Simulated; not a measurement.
# V_O (site 1) (+2) in a 48-atom cell of ZrO2 (P2_1/c)

One charge state (+2) of a vacancy in ZrO2 (P2_1/c), run in a cell of 48 host atoms with 1 O taken out.

Calculated with an electronic-structure code; plane-wave PAW DFT, r2SCAN; relaxation and single points of a defect supercell at fixed charge in a uniform background.

### Step 1. Set-up

The cell holds 47 atoms: 16 Zr and 31 O. Its edges and angles: a = 9.552 Å, b = 8.562 Å, c = 9.552 Å, α = 110.9°, β = 113.6°, γ = 108.1°. It derives from ZrO2 (space group P2_1/c). Nearest the centre at fractional (0.382, 0.536, 0.397): Zr2 at 2.15 Å, Zr11 at 2.17 Å, Zr13 at 2.26 Å, Zr6 at 2.27 Å, O21 at 2.55 Å, O29 at 2.59 Å, O25 at 2.67 Å, O28 at 2.67 Å. The cell carries charge +2.

The host's dielectric constants go in as inputs: principal values (4.99, 5.46, 5.48) for the electrons alone, principal values (17.55, 22.75, 24.92) with the ions, computed on the host (DFPT, PBEsol, on the r2SCAN cell), and a cell off the functional's own equilibrium shifts the ionic part.

The cell's shortest repeat is 8.6 Å.

### Step 2. Relaxing the atoms, r2SCAN

Each atom starts 0.05 Å or so off its site in a random direction. Forces are taken at one point at (¼, ¼, ¼). The cell holds 2 electrons fewer than the neutral one, with a uniform background that keeps it neutral on the whole.

Input file qp2.relax/input.yaml:

```yaml
crystal:
  lattice:
    - [-6.0240142, 5.22701853, 5.25565336]
    - [4.28047292, -5.22701853, 5.2591817]
    - [6.0240142, 5.22701853, -5.25565336]
  atoms:
    - { symbol: Zr, position: [0.37406424, 0.25704826, 0.84087228] }
    - { symbol: Zr, position: [0.37406424, 0.75704826, 0.34087228] }
    - { symbol: Zr, position: [0.87406424, 0.25704826, 0.34087228] }
    - { symbol: Zr, position: [0.87406424, 0.75704826, 0.84087228] }
    - { symbol: Zr, position: [0.41617598, 0.00704826, 0.13298402] }
    - { symbol: Zr, position: [0.41617598, 0.50704826, 0.63298402] }
    - { symbol: Zr, position: [0.91617598, 0.00704826, 0.63298402] }
    - { symbol: Zr, position: [0.91617598, 0.50704826, 0.13298402] }
    - { symbol: Zr, position: [0.08382402, 0.49295174, 0.86701598] }
    - { symbol: Zr, position: [0.08382402, 0.99295174, 0.36701598] }
    - { symbol: Zr, position: [0.58382402, 0.49295174, 0.36701598] }
    - { symbol: Zr, position: [0.58382402, 0.99295174, 0.86701598] }
    - { symbol: Zr, position: [0.12593576, 0.24295174, 0.15912772] }
    - { symbol: Zr, position: [0.12593576, 0.74295174, 0.65912772] }
    - { symbol: Zr, position: [0.62593576, 0.24295174, 0.65912772] }
    - { symbol: Zr, position: [0.62593576, 0.74295174, 0.15912772] }
    - { symbol: O, position: [0.00516793, 0.45661479, 0.61775793] }
    - { symbol: O, position: [0.00516793, 0.95661479, 0.11775793] }
    - { symbol: O, position: [0.50516793, 0.45661479, 0.11775793] }
    - { symbol: O, position: [0.50516793, 0.95661479, 0.61775793] }
    - { symbol: O, position: [0.33885686, 0.20661479, 0.20144686] }
    - { symbol: O, position: [0.33885686, 0.70661479, 0.70144686] }
    - { symbol: O, position: [0.83885686, 0.20661479, 0.70144686] }
    - { symbol: O, position: [0.83885686, 0.70661479, 0.20144686] }
    - { symbol: O, position: [0.13973257, 0.28624497, 0.40388444] }
    - { symbol: O, position: [0.13973257, 0.78624497, 0.90388444] }
    - { symbol: O, position: [0.63973257, 0.28624497, 0.90388444] }
    - { symbol: O, position: [0.63973257, 0.78624497, 0.40388444] }
    - { symbol: O, position: [0.11763947, 0.46375503, 0.1034876] }
    - { symbol: O, position: [0.11763947, 0.96375503, 0.6034876] }
    - { symbol: O, position: [0.61763947, 0.46375503, 0.6034876] }
    - { symbol: O, position: [0.61763947, 0.96375503, 0.1034876] }
    - { symbol: O, position: [0.38236053, 0.03624497, 0.8965124] }
    - { symbol: O, position: [0.38236053, 0.53624497, 0.3965124] }
    - { symbol: O, position: [0.88236053, 0.03624497, 0.3965124] }
    - { symbol: O, position: [0.88236053, 0.53624497, 0.8965124] }
    - { symbol: O, position: [0.36026743, 0.21375503, 0.59611556] }
    - { symbol: O, position: [0.36026743, 0.71375503, 0.09611556] }
    - { symbol: O, position: [0.86026743, 0.21375503, 0.09611556] }
    - { symbol: O, position: [0.86026743, 0.71375503, 0.59611556] }
    - { symbol: O, position: [0.16114314, 0.29338521, 0.79855314] }
    - { symbol: O, position: [0.16114314, 0.79338521, 0.29855314] }
    - { symbol: O, position: [0.66114314, 0.29338521, 0.29855314] }
    - { symbol: O, position: [0.66114314, 0.79338521, 0.79855314] }
    - { symbol: O, position: [0.49483207, 0.04338521, 0.38224207] }
    - { symbol: O, position: [0.49483207, 0.54338521, 0.88224207] }
    - { symbol: O, position: [0.99483207, 0.04338521, 0.88224207] }
    - { symbol: O, position: [0.99483207, 0.54338521, 0.38224207] }
  supercell: [1, 1, 1]
  defects: [{ vacancy: 33 }]
total_charge: 2
basis:
  ecutwfc: 500
  xc_grid: 2
hamiltonian:
  xc: r2scan
  pseudopotentials: { kind: paw, paw: { folder: soft_1 } }
kpoints:
  mp_grid: { grid: [1, 1, 1], shift: [0.25, 0.25, 0.25] }
scf:
  occupations: { method: fixed }
  max_iter: 60
output:
  forces: true
  charged_corrections:
    epsilon: [[5.41, 0.0, 0.17], [0.0, 5.46, 0.0], [0.17, 0.0, 5.06]]
    static_epsilon: [[24.57, 0.0, 1.56], [0.0, 22.75, 0.0], [1.56, 0.0, 17.9]]
relax:
  f_tol: 0.02
  max_steps: 80
  random_displacement: { amplitude: 0.05, seed: 3620 }
checkpoint:
  write: "../qp2.relax.run"
  compress: false
  write_wavefunctions: true
  write_every: 100000
```

Run with:

```console
dft run input.yaml --threads 4 --pin off --max-ram 7536MiB --backend cpu --events-out ev --progress --plain --runs-dir out
```

Numbers of over 12 decimals in the logs are rounded to 6 here.

Output:

```text
[... repeated set-up lines and file paths are left out, and long positions are rounded to six places ...]
Engine: dft, aarch64-unknown-linux-gnu
Pseudopotentials: kind: paw
Pseudopotential: Zr, paw, valence charge 12, recommended cutoff 500 eV (meta_gga), soft_1/Zr.paw
Pseudopotential: O, paw, valence charge 6, recommended cutoff 500 eV (meta_gga), soft_1/O.paw
Functional definition: r2SCAN
  parameter k0 = 0.174
  parameter k1 = 0.065
  parameter a1 = 4.9479
  exchange = r2scan_x(k0 = k0, k1 = k1, a1 = a1)
  correlation = r2scan_c
Crystal: 47 atoms, lattice volume = 566.380 Å³
Basis set: ecut = 500 eV, 14407 PW (Γ), exchange–correlation on 144×128×144 points (8 copies of the dense FFT grid, shifted against one another)
Bands: 235, of which v1, the nominal top of the filled ones, is band 188 counted from 1 (187 counted from 0)
Symmetry: 1 space group operations
k-points: 1
Non-local potential: Zr, projectors of the file, l = 0: 3, l = 1: 2, l = 2: 2, l = 3: 1
Non-local potential: O, projectors of the file, l = 0: 2, l = 1: 2, l = 2: 1
PAW form: soft (Blöchl's): semilocal exchange-correlation on the pseudo side does not see the compensation charge
PAW frozen core: Zr, regenerated for the run's functional (the file was generated under x = pbe(κ = 0.804, μ = 0.219515), c = pbe(β = 0.066725))
PAW frozen core: O, regenerated for the run's functional (the file was generated under x = pbe(κ = 0.804, μ = 0.219515), c = pbe(β = 0.066725))
PAW one-centre angular grid: Zr, 590 points (default); XC on 160 Gauss nodes
PAW one-centre angular grid: O, 302 points (default); XC on 160 Gauss nodes
Initial density: superposition of atomic densities (chi_scale 0.1, normalization cell, long waves kept (reshape's long-wave potential 0.21 eV rms))
Initial wavefunctions: pseudopotential atomic-orbital guess
Functional: x = r2scan, c = r2scan; τ floored in thin density (d = 2e-4 eV/Å³)
SCF iter   1: F=—  HF=-84862.117666 eV  |F-HF|=—  |Δ(HF+E_count)|=         —  Δρ=6.75e-2  dr2=2.80e1  dr2_τ=4.35e0  ethr=3.10e-3  ⟨swp⟩=5.0  Hψ=644  notcnv=0  defer=45
preconditioner: auto → Resta (q_TF=auto, 2.548 Å⁻¹)  ε∞=3.7  [insulator: Δε(μ)=2.207 eV  Ē_g=17.758 eV  n_scr=160 (ndim 8)  ℏωp=28.9 eV  f_vac=0.000  ε∞_Penn≈3.7]
SCF iter   2: F=—  HF=-84860.486275 eV  |F-HF|=—  |Δ(HF+E_count)|=    1.63e0  Δρ=3.76e-2  dr2=5.97e0  dr2_τ=8.47e-1  ethr=3.10e-3  ⟨swp⟩=3.0  Hψ=381  notcnv=0  defer=45
SCF iter   3: F=—  HF=-84861.652697 eV  |F-HF|=—  |Δ(HF+E_count)|=    1.17e0  Δρ=1.59e-2  dr2=1.86e0  dr2_τ=1.35e-1  ethr=1.59e-3  ⟨swp⟩=3.0  Hψ=290  notcnv=0  defer=45
SCF iter   4: F=—  HF=-84861.588604 eV  |F-HF|=—  |Δ(HF+E_count)|=   6.41e-2  Δρ=4.54e-3  dr2=1.01e-1  dr2_τ=1.11e-2  ethr=4.96e-4  ⟨swp⟩=3.0  Hψ=376  notcnv=0  defer=45
SCF iter   5: F=—  HF=-84861.599409 eV  |F-HF|=—  |Δ(HF+E_count)|=   1.08e-2  Δρ=2.53e-3  dr2=3.21e-2  dr2_τ=3.55e-3  ethr=2.69e-5  ⟨swp⟩=3.0  Hψ=320  notcnv=0  defer=45
SCF iter   6: F=—  HF=-84861.599915 eV  |F-HF|=—  |Δ(HF+E_count)|=   5.06e-4  Δρ=5.44e-4  dr2=1.81e-3  dr2_τ=1.92e-4  ethr=8.53e-6  ⟨swp⟩=3.0  Hψ=298  notcnv=0  defer=45
SCF iter   7: F=—  HF=-84861.600552 eV  |F-HF|=—  |Δ(HF+E_count)|=   6.37e-4  Δρ=3.18e-4  dr2=4.78e-4  dr2_τ=6.15e-5  ethr=4.82e-7  ⟨swp⟩=2.0  Hψ=409  notcnv=0  defer=45
SCF iter   8: F=—  HF=-84861.600550 eV  |F-HF|=—  |Δ(HF+E_count)|=   1.98e-6  Δρ=8.51e-5  dr2=3.33e-5  dr2_τ=4.75e-6  ethr=1.27e-7  ⟨swp⟩=2.0  Hψ=315  notcnv=0  defer=45
SCF iter   9: F=-84861.600565 eV  HF=-84861.600563 eV  |F-HF|=1.32e-6  |Δ(HF+E_count)|=   1.38e-5  Δρ=2.36e-5  dr2=3.01e-6  dr2_τ=3.24e-7  ethr=2.66e-9  ⟨swp⟩=4.0  Hψ=708  notcnv=0
SCF 1 converged in 9 iterations: F = -84861.600565 eV  dr2 = 3.01e-6
  greatest PAW one-centre occupation: 1.005 electrons in one spin orbital (limit 2), on the Zr atom at site 7 (counted from 0), in its partial waves of l = 0
relax step   1: F+E_penalty+E_count = -84861.60056465 eV  Δ(F+E_penalty+E_count) = +0.000e0 eV  max|allowed force component| = 3.622e0 eV/Å  Δτ_max = 0.0000 Å  (9 SCF iters, dr2 threshold 1.00e-5 eV, accepted)
[... the SCF cycles and remarks between the steps are left out from here to the last step ...]
relax step   2: F+E_penalty+E_count = -84864.89320338 eV  Δ(F+E_penalty+E_count) = -3.293e0 eV  max|allowed force component| = 9.270e-1 eV/Å  Δτ_max = 0.1947 Å  (7 SCF iters, dr2 threshold 1.00e-4 eV, accepted)
relax step   3: F+E_penalty+E_count = -84865.34114124 eV  Δ(F+E_penalty+E_count) = -4.479e-1 eV  max|allowed force component| = 2.233e-1 eV/Å  Δτ_max = 0.2000 Å  (7 SCF iters, dr2 threshold 5.37e-5 eV, accepted)
relax step   4: F+E_penalty+E_count = -84865.35945759 eV  Δ(F+E_penalty+E_count) = -1.832e-2 eV  max|allowed force component| = 5.093e-2 eV/Å  Δτ_max = 0.0319 Å  (6 SCF iters, dr2 threshold 3.12e-6 eV, accepted)
SCF iter   1: F=—  HF=-84865.356522 eV  |F-HF|=—  |Δ(HF+E_count)|=         —  Δρ=6.02e-4  dr2=1.58e-3  dr2_τ=2.71e-2  ethr=4.53e-6  ⟨swp⟩=5.0  Hψ=513  notcnv=0  defer=45
SCF iter   2: F=—  HF=-84865.360418 eV  |F-HF|=—  |Δ(HF+E_count)|=   3.90e-3  Δρ=3.21e-4  dr2=4.18e-4  dr2_τ=3.90e-5  ethr=4.20e-7  ⟨swp⟩=2.0  Hψ=441  notcnv=0  defer=45
SCF iter   3: F=—  HF=-84865.360374 eV  |F-HF|=—  |Δ(HF+E_count)|=   4.37e-5  Δρ=1.42e-4  dr2=8.27e-5  dr2_τ=1.50e-5  ethr=1.11e-7  ⟨swp⟩=2.0  Hψ=315  notcnv=0  defer=41
SCF iter   4: F=—  HF=-84865.360553 eV  |F-HF|=—  |Δ(HF+E_count)|=   1.79e-4  Δρ=4.36e-5  dr2=5.40e-6  dr2_τ=1.15e-6  ethr=2.20e-8  ⟨swp⟩=2.0  Hψ=315  notcnv=0  defer=41
SCF iter   5: F=—  HF=-84865.360557 eV  |F-HF|=—  |Δ(HF+E_count)|=   3.84e-6  Δρ=1.66e-5  dr2=9.29e-7  dr2_τ=9.49e-8  ethr=1.44e-9  ⟨swp⟩=2.0  Hψ=317  notcnv=0  defer=41
SCF iter   6: F=-84865.360557 eV  HF=-84865.360557 eV  |F-HF|=1.04e-8  |Δ(HF+E_count)|=   6.44e-7  Δρ=4.21e-6  dr2=7.97e-8  dr2_τ=8.16e-9  ethr=2.66e-11  ⟨swp⟩=3.0  Hψ=930  notcnv=0
SCF 5 converged in 6 iterations: F = -84865.360557 eV  dr2 = 7.97e-8
relax step   5: F+E_penalty+E_count = -84865.36055738 eV  Δ(F+E_penalty+E_count) = -1.100e-3 eV  max|allowed force component| = 9.848e-3 eV/Å  Δτ_max = 0.0096 Å  (6 SCF iters, accepted)
NSCF: frozen V_eff on 1 k-points
the band table was solved once a step of the walk had ended and its energy, with any forces and stress, was formed, with the checks that follow a solve (1070 applications of the Hamiltonian). They found nothing against the state; [...]
iter 1 solved again at ethr=2.12e-11 eV; its pass at ethr=3.10e-3 eV (dr2=7.96e-8 eV) is discarded
SCF iter   1: F=—  HF=-84865.360557 eV  |F-HF|=—  |Δ(HF+E_count)|=         —  Δρ=4.21e-6  dr2=7.98e-8  dr2_τ=8.17e-9  ethr=2.12e-11  ⟨swp⟩=1.0  Hψ=655  notcnv=0
SCF iter   2: F=-84865.360557 eV  HF=-84865.360557 eV  |F-HF|=1.15e-8  |Δ(HF+E_count)|=   8.21e-9  Δρ=1.86e-6  dr2=1.68e-8  dr2_τ=2.29e-9  ethr=2.12e-11  ⟨swp⟩=4.0  Hψ=672  notcnv=0
SCF 6 converged in 2 iterations: F = -84865.360557 eV  dr2 = 1.68e-8
NSCF: frozen V_eff on 1 k-points
the band table was solved once a step of the walk had ended and its energy, with any forces and stress, was formed, with the checks that follow a solve (746 applications of the Hamiltonian). They found nothing against the state; [...]
SCF converged after 2 iterations
Free energy (F): -84865.360557 eV
Harris-Foulkes:  -84865.360557 eV  (|F-HF|=1.15e-8)
Internal energy: -84865.360557 eV  (E = F + TS)
E sigma→0 (E₀):  -84865.360557 eV
Fermi energy:    9.599292 eV
--- Per-component energies (eV) ---
  E_band       = -1905.302061
  E_kinetic    = 10312.700406
  E_local      = -20260.661012  (includes V_loc(G=0)·N_el)
  E_nonlocal   = 2742.041032
  E_hartree    = 7118.861957
  E_xc         = -4601.454911
  E_vxc        = -6425.697084  (∫ρ·V_xc dr)
  E_paw        = -52790.619773  (= ΣΔE_a)
  E_vpaw       = -2904.417975  (= ΣTr[D̂ρ^β])
  E_aug_tail   = 0.008242  (compensation charges beyond the density's cutoff)
  E_vtau       = 393.001069  (kinetic-family band-sum trace: ∫τ·v_τ [+ j·A + Jᵃ·Aᵃ] dr)
  E_ewald      = -27382.610455
  E_core_change = -3.626044  (= ΣΔE_core)
  E_smearing   = -0.000000  (= −TS)
  E_closure    = 0.000000  (closes the sum)
  E_deformation_potential = 39.912359  (in the stress; not in F)
  Σ components = -84865.360557   (vs F -84865.360557, Δ=0.00e0)
--- Forces (eV/Å), atoms counted from 1 ---
  atom   1  Zr    -0.00106038     0.00241883     0.00202761
  atom   2  Zr     0.00027628     0.00598937    -0.00575067
  [... 3 atoms left out ...]
  atom   6  Zr    -0.00161412     0.00145042     0.00231092
  [... 4 atoms left out ...]
  atom  11  Zr     0.00275303    -0.00831502    -0.00012900
  [... 1 atom left out ...]
  atom  13  Zr    -0.00018861    -0.00188149    -0.00326926
  [... 6 atoms left out ...]
  atom  20  O     -0.00136615    -0.00018038     0.00148735
  atom  21  O      0.00321227    -0.00126737    -0.00062376
  [... 3 atoms left out ...]
  atom  25  O     -0.00190418     0.00048861     0.00068861
  [... 2 atoms left out ...]
  atom  28  O     -0.00033987     0.00378783     0.00313881
  atom  29  O     -0.00297283     0.00135397    -0.00196637
  [... 1 atom left out ...]
  atom  31  O     -0.00338361     0.00275666    -0.00027919
  [... 16 atoms left out ...]
  max |Σ_I F_I| component: 1.07e-3 eV/Å
--- Charged-cell corrections in eV (Makov–Payne, q = +2.000 e, ε = [[24.570, 0.000, 1.560], [0.000, 22.750, 0.000], [1.560, 0.000, 17.900]]) ---
  F (periodic)     = -84865.360557  (uncorrected; the corrections below are reported, never added to it)
  E_corr1          = +0.465127  (monopole, q²α_M/2ε̄L, of the cell on which ε is isotropic)
  F Makov-Payne    = -84864.895430  (F + E_corr1; no measured alignment; for a localised charge, not one spread in a band: unchecked)
  no potential alignment in this run, which stands beside a crystal: run the host's input off dft write-host-input, and read the two finished runs by dft place-levels (neither reads a slab, a wire or a sheet, whose cell leaves a vacuum)
--- Band table (eV) ---
  k-point 0: bands = ["-39.3111", "-39.1207", "-39.1130", "-39.0962", [... 227 left out ...] "16.9763", "17.0657", "17.1606", "17.2650"]
--- Relaxed structure (5 steps of the walk, 5 accepted, 0 SCFs on fresh bases) ---
  F+E_penalty+E_count = -84865.36055738 eV   max|allowed force component| = 9.848e-3 eV/Å
  atoms:
    - { symbol: Zr, position: [0.373297, 0.252376, 0.841057] }
    - { symbol: Zr, position: [0.377907, 0.782369, 0.339706] }
    [... 3 atoms left out ...]
    - { symbol: Zr, position: [0.419443, 0.507891, 0.649620] }
    [... 4 atoms left out ...]
    - { symbol: Zr, position: [0.600403, 0.485860, 0.361618] }
    [... 1 atom left out ...]
    - { symbol: Zr, position: [0.105651, 0.218966, 0.138154] }
    [... 6 atoms left out ...]
    - { symbol: O, position: [0.506633, 0.957405, 0.614549] }
    - { symbol: O, position: [0.346912, 0.239125, 0.221410] }
    [... 3 atoms left out ...]
    - { symbol: O, position: [0.148822, 0.294444, 0.401481] }
    [... 2 atoms left out ...]
    - { symbol: O, position: [0.625850, 0.774156, 0.403635] }
    - { symbol: O, position: [0.152220, 0.479723, 0.145273] }
    [... 1 atom left out ...]
    - { symbol: O, position: [0.613090, 0.465753, 0.599797] }
    [... 16 atoms left out ...]
```

It took 69 s on 4 threads of Arm Neoverse V1, shared host; peak memory 1.4 GiB; 4.4 min of CPU time.

The steps of the relaxation:

```csv
step,energy less that of the first step (eV),largest force component (eV/Å)
1,0.0000,3.6219
2,-3.2926,0.9270
3,-3.7406,0.2233
4,-3.7589,0.0509
5,-3.7600,0.0098
```

The atoms that moved most (Å, from the sites as typed, ahead of the random displacement, the mean shift of all atoms taken out):

```csv
atom,dx,dy,dz,length
O29,0.118,0.317,0.041,0.341
O21,0.217,-0.022,0.104,0.242
Zr2,0.084,-0.117,0.155,0.212
Zr11,-0.157,0.097,0.073,0.198
Zr13,-0.101,-0.089,-0.127,0.185
Zr6,0.090,0.101,-0.071,0.153
O28,0.037,-0.009,-0.140,0.145
O44,0.053,-0.093,0.044,0.115
```

The largest force component ends at 0.0098 eV/Å, within the tolerance of 0.02 eV/Å. The energy fell by 3.76 eV, counted from the randomly displaced start.

The atoms nearest to the centre after the run:

```csv
atom,distance (Å)
O29,2.259
O21,2.314
Zr2,2.364
Zr11,2.377
Zr6,2.411
Zr13,2.443
O28,2.527
O25,2.558
```

[end of part 1 of 2]

[Logs are printed without paths, hosts, clocks, repeated set-up lines and the standing remarks that a program may print on its own settings, such as how far it seeks lower states.]

[Hosts, paths, dates, database ids (printed as entryN), source tags and the programs' standing remarks are cut or masked in the printed files.]

[A defect's name tells the site on which it was built; relaxed atoms can leave that site.]

[For some hosts the program warned that the k-mesh of the response run may be too coarse for force constants and the static dielectric constant; such warnings are not shown here.]
